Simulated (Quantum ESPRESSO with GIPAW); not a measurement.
# C (Diamond): how strain moves the 13C line

GIPAW runs (PBEsol, plane-wave PAW from pslibrary 1.0.0 recipes, cutoffs 55 and 330 Ry, one 9×9×9 mesh for all shielding runs; Quantum ESPRESSO with GIPAW, a patched development version; no spin-orbit coupling, no macroscopic shape term) on C (Diamond), space group Fd-3m before straining. The cell below is strained along the z axis of the cell given, with the other two held, and the atoms were let relax in pw.x at each strain but kept their fractional coordinates.

```xyz
2
Lattice="0.0000 1.7834 1.7834 1.7834 0.0000 1.7834 1.7834 1.7834 0.0000" Properties=species:S:1:pos:R:3 pbc="T T T"
C     0.8917    0.8917    0.8917
C     0.0000    0.0000    0.0000
```

The cell is an entry of the Crystallography Open Database.

The bonds are those of C (atom 1; 4 C neighbours). One row is withheld.

```tsv
strain (%)	mean bond (Å)	σ_iso C (ppm)	span C (ppm)
-1.5	1.5368	127.40	6.1
-1.125	1.5387	126.87	4.6
-0.75	1.5406	126.33	3.1
0	1.5444	125.24	0.0
+0.375	1.5464	?	?
+0.75	1.5483	124.11	3.1
+1.5	1.5522	122.95	6.2
```

**Task.** Fit σ_iso of C against strain, judge whether a straight line is enough, and predict the withheld row at +0.375 %.

1. With n = 6: Σx = -1.125, Σy = 752.90, Σx² = 6.8906, Σxy = -151.069.

2. Slope b = (nΣxy − ΣxΣy)/(nΣx² − (Σx)²) = -1.48 ppm per %, intercept a = (Σy − bΣx)/n = 125.21 ppm.

3. Residuals (run less line), in the order of the table: -0.03, -0.00, +0.01, +0.03, +0.02, -0.03 ppm. They bend in one sense; the largest is 0.8 % of the range of σ, so a line serves for most purposes and a parabola takes up the rest: σ = 125.24 − 1.483 x − 0.028 x², with residuals of 0.01 ppm or less.

4. At +0.375 % (inside the fitted range) the line gives 124.65 ppm and the parabola 124.68 ppm.

5. The run gives:

```tsv
strain (%)	mean bond (Å)	σ_iso C (ppm)	span C (ppm)
+0.375	1.5464	124.68	1.5
```

Prediction less run: the line misses by -0.03 ppm, the parabola hits it to the digits shown. By the parabola, a strain of +1 % changes σ of C by -1.51 ppm and one of −1 % by +1.45 ppm; the mean slope is -1.48 ppm per %, or 2.9 ppm for 0.01 Å of mean bond length. The shift moves the opposite way, scaled by the slope of a reference line. Zero strain is the database's lattice, not this functional's rest cell, and neither cutoff nor mesh was tested for the slopes. The omitted shape term, common to all sites, changes with strain too. This build of gipaw.x prints that it is not audited and that its numbers are no references by themselves.

Measured cost of this study's runs, whether or not they are used above (PBEsol, C, 2 atoms, k-mesh 9×9×9, cutoff 55 Ry), all on 4 MPI ranks of Arm Neoverse V1, shared host:

| program | run | runs | wall time |
| --- | --- | --- | --- |
| Quantum ESPRESSO's pw.x | SCF | 7 | 1.7 to 2.1 s each |
| Quantum ESPRESSO's gipaw.x | NMR shieldings | 7 | 12 to 26 s each |

Each time is that of one step. Some steps read the files of earlier runs, which need not all be listed here.

[Banner, clock, file and message-heading lines were taken out of the pw.x and gipaw.x logs.]

[Logs are printed without paths, hosts, clocks, repeated set-up lines and the standing remarks that a program may print on its own settings, such as how far it seeks lower states.]

[Hosts, paths, dates, database ids (printed as entryN), source tags and the programs' standing remarks are cut or masked in the printed files.]

[This study's Quantum ESPRESSO runs used a patched development version (8.0dev).]
